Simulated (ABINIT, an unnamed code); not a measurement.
# Quasiparticle gap of LiCl (Fm-3m) in ABINIT, part 2 of 2

Wanted: ground state, empty states, screening and self-energy for LiCl (Fm-3m).

ABINIT 10.8.3.22 (patched build); LDA and many-body steps on it, plane waves. Known limits of the many-body steps: not at the basis limit; coarse k mesh.

So far. Step 2 (Ground state): The gap is direct, at Γ. Step 3 (Bands along the symmetry lines): The gap is 5.985 eV, −0.004 eV from the run before at this level.

The database entry behind the starting cell differs from later determinations by our own check (0.1 to 0.3 % short, probably kX units), so it need not match the best structure at ambient conditions.

### Step 4. Empty states on the mesh, 4×4×4 mesh, 55 bands

Level of this step: DFT, LDA, plane waves, norm-conserving pseudopotentials (ABINIT).

The sums over transitions need many empty states on a uniform mesh; this step solves for them.

run.abi reads:

```
acell 3*1.0 Angstrom
rprim 
  0.000000000000 2.564770000000 2.564770000000
  2.564770000000 0.000000000000 2.564770000000
  2.564770000000 2.564770000000 -0.000000000000
ntypat 2
znucl 3 17
natom 2
typat 1 2
xred 
  0.000000000000 0.000000000000 0.000000000000
  0.500000000000 0.500000000000 0.500000000000
pp_dirpath "pseudos"
pseudos "Li.upf, Cl.upf"
ecut 33
ngkpt 4 4 4
nshiftk 1
shiftk 0 0 0
kptopt 1
chksymbreak 0
iscf -2
irdden 1
istwfk *1
nband 55
nbdbuf 4
tolwfr 1e-09
nstep 60
prtvol 0
indata_prefix "in"
outdata_prefix "out"
tmpdata_prefix "tmp"
```

Command:

```
$ abinit run.abi > log
```

Numbers of over 12 decimals in the logs are rounded to 6 here.

Log:

```text
.Version 10.8.3.22 of ABINIT. v10.8.2 released Aug 2026.

 Symmetries : space group Fm -3 m (#225); Bravais cF (face-center cubic)
[... echo of the input left out ...]
== DATASET  1 ==================================================================
-   mpi_nproc: 1, omp_nthreads: -1 (-1 if OMP is not activated)

--- !DatasetInfo
iteration_state: {dtset: 1, }
dimensions: {natom: 2, nkpt: 8, mband: 55, nsppol: 1, nspinor: 1, nspden: 1, mpw: 2085, }
cutoff_energies: {ecut:  33.0, pawecutdg:  -1.0, }
electrons: {nelect:   1.00000000E+01, charge:   0.00000000E+00, occopt:   1.00000000E+00, tsmear:   1.00000000E-02, }

 Real(R)+Recip(G) space primitive vectors, cartesian coordinates (Bohr,Bohr^-1):
 R(1)=  0.0000000  4.8467129  4.8467129  G(1)= -0.1031627  0.1031627  0.1031627
 R(2)=  4.8467129  0.0000000  4.8467129  G(2)=  0.1031627 -0.1031627  0.1031627
 R(3)=  4.8467129  4.8467129  0.0000000  G(3)=  0.1031627  0.1031627 -0.1031627
 Unit cell volume ucvol=  2.2770464E+02 bohr^3
 Angles (23,13,12)=  6.00000000E+01  6.00000000E+01  6.00000000E+01 degrees

 getcut: wavevector=  0.0000  0.0000  0.0000  ngfft=  36  36  36
         ecut(hartree)=     33.000   => boxcut(ratio)=   2.03104

--- Pseudopotential description ------------------------------------------------
- Li Generated using ONCVPSP code by D. R. Hamann
-  3.00000   3.00000  180309                  znucl, zion, pspdat
12 -1012 1 -1 1944                            pspcod,pspxc,lmax,lloc,mmax
     nproj     2     2     0
  pspatm : epsatm=    2.61415252
         --- l  ekb(1:nproj) -->
             0   -4.854561   -1.448487
             1   -2.179236   -0.444438
 pspatm: atomic psp has been read  and splines computed

- Cl Generated using ONCVPSP code by D. R. Hamann
- 17.00000   7.00000  180309                  znucl, zion, pspdat
12 -1012 2 -1 1016                            pspcod,pspxc,lmax,lloc,mmax
     nproj     2     2     2
  pspatm : epsatm=    8.88507506
         --- l  ekb(1:nproj) -->
             0    8.195043    0.715728
[...]
pspatm: atomic psp has been read  and splines computed

--------------------------------------------------------------------------------

================================================================================
 prteigrs : about to open file out_EIG
 Non-SCF case, kpt    1 (  0.00000  0.00000  0.00000), residuals and eigenvalues=
  8.04E-10  3.12E-11  4.16E-11  2.61E-10  4.07E-10  8.35E-11  5.81E-11  7.07E-11
  6.54E-10  1.18E-10  3.83E-10  7.53E-10  4.01E-11  3.58E-11  4.41E-11  1.15E-10
  1.17E-10  2.19E-10  4.03E-10  2.40E-10  2.59E-10  3.99E-10  8.18E-11  7.89E-11
[...]
7.46E-10  7.65E-10  5.97E-10  9.96E-10  9.34E-10  3.16E-08  6.12E-10
 -1.5565E+00 -4.8741E-01  3.0188E-03  3.0188E-03  3.0188E-03  2.2311E-01
  4.2866E-01  4.2866E-01  4.2866E-01  5.2225E-01  5.2225E-01  5.2225E-01
  5.2505E-01  5.2505E-01  5.9545E-01  9.7871E-01  1.0866E+00  1.0866E+00
[...]
2.0965E+00  2.1330E+00  2.1330E+00  2.1330E+00  2.2110E+00  2.2110E+00
  2.2110E+00  2.2530E+00  2.2530E+00  2.2618E+00  2.2618E+00  2.2618E+00
  2.2880E+00
 prteigrs : prtvol=0 or 1, do not print more k-points.

--- !ResultsGS
iteration_state: {dtset: 1, }
comment   : Summary of ground state results
lattice_vectors:
- [  0.0000000,   4.8467129,   4.8467129, ]
- [  4.8467129,   0.0000000,   4.8467129, ]
- [  4.8467129,   4.8467129,  -0.0000000, ]
lattice_lengths: [   6.85429,    6.85429,    6.85429, ]
lattice_angles: [ 60.000,  60.000,  60.000, ] # degrees, (23, 13, 12)
lattice_volume:   2.2770464E+02
convergence: {deltae:  0.000E+00, res2:  0.000E+00, residm:  9.789E-10, diffor:  0.000E+00, }
etotal    :  -2.36532230E+01
entropy   :   0.00000000E+00
fermie    :   3.01875738E-03
cartesian_stress_tensor: null
pressure_GPa: null
xred      :
- [  0.0000E+00,   0.0000E+00,   0.0000E+00, Li]
- [  5.0000E-01,   5.0000E-01,   5.0000E-01, Cl]
cartesian_forces: null
force_length_stats: {min: null, max: null, mean: null, }

 Integrated electronic density in atomic spheres:
 ------------------------------------------------
 Atom  Sphere_radius  Integrated_density
[...]
================================================================================

 ----iterations are completed or convergence reached----

 Mean square residual over all n,k,spin=   40.788E-11; max=  97.887E-11
 reduced coordinates (array xred) for    2 atoms
       0.000000000000      0.000000000000      0.000000000000
       0.500000000000      0.500000000000      0.500000000000

 cartesian coordinates (angstrom) at end:
    1      0.000000     0.000000     0.000000
    2      2.564770     2.564770     2.564770
 length scales=  1.889726125908  1.889726125908  1.889726125908 bohr
              =  1.000000000000  1.000000000000  1.000000000000 angstroms
 prteigrs : about to open file out_EIG
 Eigenvalues (hartree) for nkpt=   8  k points:
 kpt#   1, nband= 55, wtk=  0.01563, kpt=  0.0000  0.0000  0.0000 (reduced coord)
[...]
1.67013    1.79402    1.79402    1.79402    2.02579    2.02579    2.02579    2.06867
   2.09653    2.09653    2.09653    2.13303    2.13303    2.13303    2.21098    2.21098
   2.21098    2.25305    2.25305    2.26184    2.26184    2.26184    2.28803
 prteigrs : prtvol=0 or 1, do not print more k-points.

== END DATASET(S) ==============================================================
================================================================================

 -outvars: echo values of variables after computation  --------
            nband          55
             nkpt           8
          spgroup         225
 [... the other variables as echoed above ...]

 Calculation completed.
```

Hardware: 1 MPI rank of Arm Neoverse V1, shared host.

This step gave:

- gap: 5.989 eV
- k of the valence top: 0, 0, 0
- k of the conduction bottom: 0, 0, 0
- least direct gap: 5.989 eV
- k points computed: 8
- lowest point of the top converged band, above the valence top: 61.2264 eV

On this mesh the gap is 5.989 eV.

### Step 5. Screening, 4×4×4 mesh, 51 bands, screening to 119.7 eV

The RPA dielectric matrix is built and inverted for each q.

This step: RPA screening on LDA, plane waves, norm-conserving pseudopotentials.

Edit run.abi of step 4 so:

```diff
@@ -20,10 +20,11 @@
 chksymbreak 0
-iscf -2
-irdden 1
 istwfk *1
-nband 55
-nbdbuf 4
-tolwfr 1e-09
-nstep 60
-prtvol 0
+occopt 1
+irdwfk 1
+optdriver 3
+nband 51
+ecuteps 4.4
+inclvkb 2
+awtr 1
+symchi 1
 indata_prefix "in"
```

Command:

```
$ abinit run.abi > log
```

Log:

```text
.Version 10.8.3.22 of ABINIT. v10.8.2 released Aug 2026.

 Symmetries : space group Fm -3 m (#225); Bravais cF (face-center cubic)
[... echo of the input left out ...]
== DATASET  1 ==================================================================
-   mpi_nproc: 1, omp_nthreads: -1 (-1 if OMP is not activated)

--- !DatasetInfo
iteration_state: {dtset: 1, }
dimensions: {natom: 2, nkpt: 8, mband: 51, nsppol: 1, nspinor: 1, nspden: 1, mpw: 2085, }
cutoff_energies: {ecut:  33.0, pawecutdg:  -1.0, }
electrons: {nelect:   1.00000000E+01, charge:   0.00000000E+00, occopt:   1.00000000E+00, tsmear:   1.00000000E-02, }

 SCREENING: Calculation of the susceptibility and dielectric matrices

 Based on a program developped by R.W. Godby, V. Olevano, G. Onida, and L. Reining.
 Incorporated in ABINIT by V. Olevano, G.-M. Rignanese, and M. Torrent.
.Using double precision arithmetic ; gwpc =  8

[... cell and pseudopotentials left out ...]
--------------------------------------------------------------------------------

 ==== K-mesh for the wavefunctions ====
 Number of points in the irreducible wedge :     8
[... list of points left out ...]
 Together with 48 symmetry operations and time-reversal symmetry
 yields    64 points in the full Brillouin Zone.

 ==== Q-mesh for the screening function ====
 Number of points in the irreducible wedge :     8
[... list of points left out ...]
 Together with 48 symmetry operations and time-reversal symmetry
 yields    64 points in the full Brillouin Zone.

 setmesh: FFT mesh size selected  =    24x   24x   24
          total number of points  =        13824

 vcoul_init : cutoff-mode = AUXILIARY_FUNCTION
 q-points for optical limit:   1
     1)      0.000010    0.000020    0.000030

- screening: taking advantage of time-reversal symmetry
- Maximum band index for partially occupied states nbvw = 5
- Remaining bands to be divided among processors   nbcw = 46
- Number of bands treated by each node ~46

 Number of electrons calculated from density =   10.0000; Expected =   10.0000
 average of density, n =  0.043917
 r_s =    1.7583
 omega_plasma =   20.2148 [eV]

 calculating chi0 at frequencies [eV] :
  1    0.000000E+00    0.000000E+00
  2    0.000000E+00    2.021481E+01

--------------------------------------------------------------------------------
  q-point number  1        q = ( 0.000000, 0.000000, 0.000000) [r.l.u.]
--------------------------------------------------------------------------------
[... chi0 elements left out ...]
 For q-point:  0.000010 0.000020 0.000030
  dielectric constant =   2.9954
  dielectric constant without local fields =   3.5098

  Average fulfillment of the sum rule on Im[epsilon] for q-point    1 :     65.57  [%]
[... wings left out ...]
  q-point number  2        q = ( 0.250000, 0.000000, 0.000000) [r.l.u.]
--------------------------------------------------------------------------------
[... chi0 elements left out ...]
  Average fulfillment of the sum rule on Im[epsilon] for q-point    2 :     76.97  [%]

 [... 6 further q-points ...]
```

Numbers from this step:

```
ε∞ with local fields, on this mesh, along the program's q direction : 2.995
the same without local fields                                       : 3.510
plasma frequency                                                    : 20.21 eV
plane waves in the screening matrix                                 : 113
```

Local fields lower ε∞ by 15 %. On a Γ-centred mesh this coarse the value itself is usually too large, while a short band sum pulls it down.

### Step 6. Self-energy, 4×4×4 mesh, 51 bands, screening to 119.7 eV

The self-energy is evaluated for the states that the input lists, and the levels follow from it, in one-shot runs by the linearised quasiparticle equation.

This step: G0W0 on LDA, plane waves, norm-conserving pseudopotentials.

Edit run.abi of step 5 so:

```diff
@@ -23,8 +23,15 @@
 irdwfk 1
-optdriver 3
+optdriver 4
 nband 51
+gwcalctyp 0
+ecutsigx 33
+symsigma 1
+nkptgw 1
+kptgw 
+  0.0000000000 0.0000000000 0.0000000000
+bdgw 
+  3 9
 ecuteps 4.4
-inclvkb 2
-awtr 1
-symchi 1
+irdscr 1
+ppmodel 1
 indata_prefix "in"
```

Command:

```
$ abinit run.abi > log
```

Log:

```text
.Version 10.8.3.22 of ABINIT. v10.8.2 released Aug 2026.

 Symmetries : space group Fm -3 m (#225); Bravais cF (face-center cubic)
[... echo of the input left out ...]
== DATASET  1 ==================================================================
-   mpi_nproc: 1, omp_nthreads: -1 (-1 if OMP is not activated)

--- !DatasetInfo
iteration_state: {dtset: 1, }
dimensions: {natom: 2, nkpt: 8, mband: 51, nsppol: 1, nspinor: 1, nspden: 1, mpw: 2085, }
cutoff_energies: {ecut:  33.0, pawecutdg:  -1.0, }
electrons: {nelect:   1.00000000E+01, charge:   0.00000000E+00, occopt:   1.00000000E+00, tsmear:   1.00000000E-02, }

 SIGMA: Calculation of the GW corrections

 Based on a program developped by R.W. Godby, V. Olevano, G. Onida, and L. Reining.
 Incorporated in ABINIT by V. Olevano, G.-M. Rignanese, and M. Torrent.
.Using double precision arithmetic ; gwpc =  8

[... cell and pseudopotentials left out ...]
--------------------------------------------------------------------------------

 ==== K-mesh for the wavefunctions ====
 Number of points in the irreducible wedge :     8
[... list of points left out ...]
 Together with 48 symmetry operations and time-reversal symmetry
 yields    64 points in the full Brillouin Zone.

 ==== Q-mesh for screening function ====
 Number of points in the irreducible wedge :     8
[... list of points left out ...]
 Together with 48 symmetry operations and time-reversal symmetry
 yields    64 points in the full Brillouin Zone.

 vcoul_init : cutoff-mode = AUXILIARY_FUNCTION
 q-points for optical limit:   1
     1)      0.000010    0.000020    0.000030
 setmesh: FFT mesh size selected  =    36x   36x   36
          total number of points  =        46656

 Number of electrons calculated from density =   10.0000; Expected =   10.0000
 average of density, n =  0.043917
 r_s =    1.7583
 omega_plasma =   20.2148 [eV]

 === KS Band Gaps ===
  >>>> For spin  1
   Minimum direct gap =   5.9890 [eV], located at k-point      :   0.0000  0.0000  0.0000
   Fundamental gap    =   5.9890 [eV], Top of valence bands at :   0.0000  0.0000  0.0000
                                       Bottom of conduction at :   0.0000  0.0000  0.0000
 SIGMA fundamental parameters:
 PLASMON POLE MODEL  1
 number of plane-waves for SigmaX                 2085
 number of plane-waves for SigmaC and W            113
 number of plane-waves for wavefunctions          2085
 number of bands                                    51
 number of independent spin polarizations            1
 number of spinorial components                      1
 number of k-points in IBZ                           8
 number of q-points in IBZ                           8
 number of symmetry operations                      48
 number of k-points in BZ                           64
 number of q-points in BZ                           64
 number of frequencies for dSigma/dE                 9
 frequency step for dSigma/dE [eV]                0.25
 number of omega for Sigma on real axis              0
 max omega for Sigma on real axis  [eV]           0.00
 zcut for avoiding poles [eV]                     0.10

 EPSILON^-1 parameters (SCR file):
 dimension of the eps^-1 matrix on file            113
 dimension of the eps^-1 matrix used               113
 number of plane-waves for wavefunctions          2085
 number of bands                                    51
 number of q-points in IBZ                           8
 number of frequencies                               2
 number of real frequencies                          1
 number of imag frequencies                          1

 matrix elements of self-energy operator (all in [eV])

 Perturbative Calculation

--- !SelfEnergy_ee
iteration_state: {dtset: 1, }
kpoint     : [   0.000,    0.000,    0.000, ]
spin       : 1
KS_gap     :    5.989
QP_gap     :    8.848
Delta_QP_KS:    2.859
data: !SigmaeeData |
     Band     E0 <VxcDFT>   SigX SigC(E0)      Z dSigC/dE  Sig(E)    E-E0       E
        3   0.082 -14.528 -18.906   2.334   0.802  -0.247 -16.167  -1.639  -1.557
        4   0.082 -14.528 -18.906   2.334   0.802  -0.247 -16.167  -1.639  -1.557
        5   0.082 -14.528 -18.906   2.334   0.802  -0.247 -16.167  -1.639  -1.557
        6   6.071  -9.728  -4.830  -3.451   0.843  -0.186  -8.508   1.220   7.291
        7  11.664  -9.876  -4.327  -3.599   0.834  -0.199  -8.249   1.626  13.291
        8  11.664  -9.876  -4.327  -3.599   0.834  -0.199  -8.249   1.626  13.291
        9  11.664  -9.876  -4.327  -3.599   0.834  -0.199  -8.249   1.626  13.291

== END DATASET(S) ==============================================================
================================================================================

 -outvars: echo values of variables after computation  --------
           etotal      0.0000000000E+00
            nband          51
             nkpt           8
          spgroup         225
 [... the other variables as echoed above ...]

 Calculation completed.
```

Numbers from this step:

```
G0W0 gap on the points computed              : 8.848 eV
starting gap on the mesh                     : 5.989 eV
k of the valence top                         : 0, 0, 0
k of the conduction bottom                   : 0, 0, 0
Z at the valence top                         : 0.802
Z at the conduction bottom                   : 0.843
least direct G0W0 gap on the computed points : 8.848 eV
```

The gap on the mesh goes from 5.99 eV to 8.85 eV, a correction of +2.86 eV.

Limits: finite bands, cutoff and mesh; coarse k mesh. v1 is the top filled band, c1 the lowest empty one. Levels before and after the correction, in eV, zero at the valence-band top of each column:

```tsv
	conduction bottom	valence top
Kohn-Sham	5.99	0.00
G0W0	8.85	0.00
```

```tsv
	level	energy (eV)
Kohn-Sham	Γ v3-v1	0.000
Kohn-Sham	Γ c1	5.989
Kohn-Sham	Γ c2-c4	11.582
G0W0	Γ v3-v1	0.000
G0W0	Γ c1	8.848
G0W0	Γ c2-c4	14.848
```

### Step 8. Summary of results

```
LDA gap              : 5.99 eV, indirect (only 4 meV under the direct gap)
G0W0 gap on the mesh : 8.85 eV
GW settings          : 4×4×4 mesh, 51 bands, screening to 119.7 eV, Godby-Needs plasmon pole
known limits         : not at the basis limit; coarse k mesh
```

**Reading.** G0W0 moves the gap on the mesh from 5.99 eV to 8.85 eV (+2.86 eV), with Z of 0.80 and 0.84 at the edges. Local fields lower the RPA ε∞ on this mesh from 3.51 to 3.00; a Γ-centred mesh this coarse tends to raise both, most where the direct gap is narrow, while a short band sum lowers them. Only 1 of the mesh's irreducible points was corrected, so a valley elsewhere could overtake. Bands and cutoff are finite, so the gap is not at the basis limit. The miss can reach some tenths of an eV and take either sign; the mesh is an error of its own. In the G0W0 run levels were corrected at 1 k point alone, so a gap called «on the mesh» is the least over those, and an edge elsewhere would be missed. The 4×4×4 mesh is coarse for this cell, which bears on the long-range parts of exchange and screening.

[Paths, hosts, dates, memory and timing lines, banners, echoed tables and standing remarks are left out of the program output.]

[Logs are printed without paths, hosts, clocks, repeated set-up lines and the standing remarks that a program may print on its own settings, such as how far it seeks lower states.]

[Runs of the session that timed out or met a known fault of the program may be left out.]

[Hosts, paths, dates, database ids (printed as entryN), source tags and the programs' standing remarks are cut or masked in the printed files.]

[G0W0 gaps are taken among the corrected bands and points alone; a level outside them can change the order at an edge.]

[Where the unnamed code stands beside ABINIT at settings called matched, ABINIT's density can come from a denser mesh and the files from another edition; pairs whose starting gaps differed by over 0.03 eV were left out, so agreement reads better than it is.]
